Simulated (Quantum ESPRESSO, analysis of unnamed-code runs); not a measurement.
Entries from a set of simulations; values are calculated unless marked as measured.

**Migration in HfO2 (P2_1/c): V_O hop (2.8 Å), charge +2 (Quantum ESPRESSO)**

The cell holds 47 atoms: 16 Hf and 31 O. Cell: a = 9.411 Å, b = 8.427 Å, c = 9.411 Å, α = 110.9°, β = 113.5°, γ = 108.4°. It derives from HfO2 (space group P2_1/c). Nearest the centre at fractional (0.582, 0.669, 0.842): O38 at 0.99 Å, Hf10 at 1.74 Å, O34 at 2.28 Å, Hf4 at 2.56 Å, O31 at 2.61 Å, Hf8 at 2.62 Å, O32 at 2.62 Å, O17 at 2.73 Å. The cell carries charge +2.

```yaml
method: Quantum ESPRESSO plane-wave DFT, PBEsol, GBRV 1.5 PBEsol potentials; relaxation of all atoms of a defect supercell at fixed charge in a uniform background (and 1 further level or step)
program: Quantum ESPRESSO 7.5
settings_of_one_run: cutoff 489.805 eV, 192 bands, potential files Hf: hf_pbesol_v1.uspp.F.UPF, O: o_pbesol_v1.2.uspp.F.UPF, valence Hf: 12.0, O: 6.0 e, potential kinds Hf: us, O: us, k points zone centre
cost: 3 runs, 52 min in all on 4 MPI ranks of Arm Neoverse V1, shared host (the runs of this entry)
notes: The cell carries charge +2 in a uniform background. The program’s warnings: negative rho. Keep in mind: sampling at the zone centre alone can move energies of charged and open-shell states by tenths of an eV or more in cells of this size; periodic copies of the defect are only 8.4 Å apart; spin–orbit coupling, which can matter with heavy atoms, is left out. The cutoff of 36 Ry is under the 40 Ry advised for these potentials.
barrier_forward: 0.86 eV
barrier_backward: 0.86 eV
end_less_start: 0.00 eV
hop_length: 2.35 Å
band_iterations_as_the_log_counts_them: 18
```

The top of the band lies 0.86 eV above the start and 0.86 eV above the end. In the end relaxations the farther half of the atoms moved by 0.11 Å r.m.s. or more, so the host itself may distort at this sampling, and part of the barrier may belong to that.

[Logs are printed without paths, hosts, clocks, repeated set-up lines and the standing remarks that a program may print on its own settings, such as how far it seeks lower states.]

[Hosts, paths, dates, database ids (printed as entryN), source tags and the programs' standing remarks are cut or masked in the printed files.]
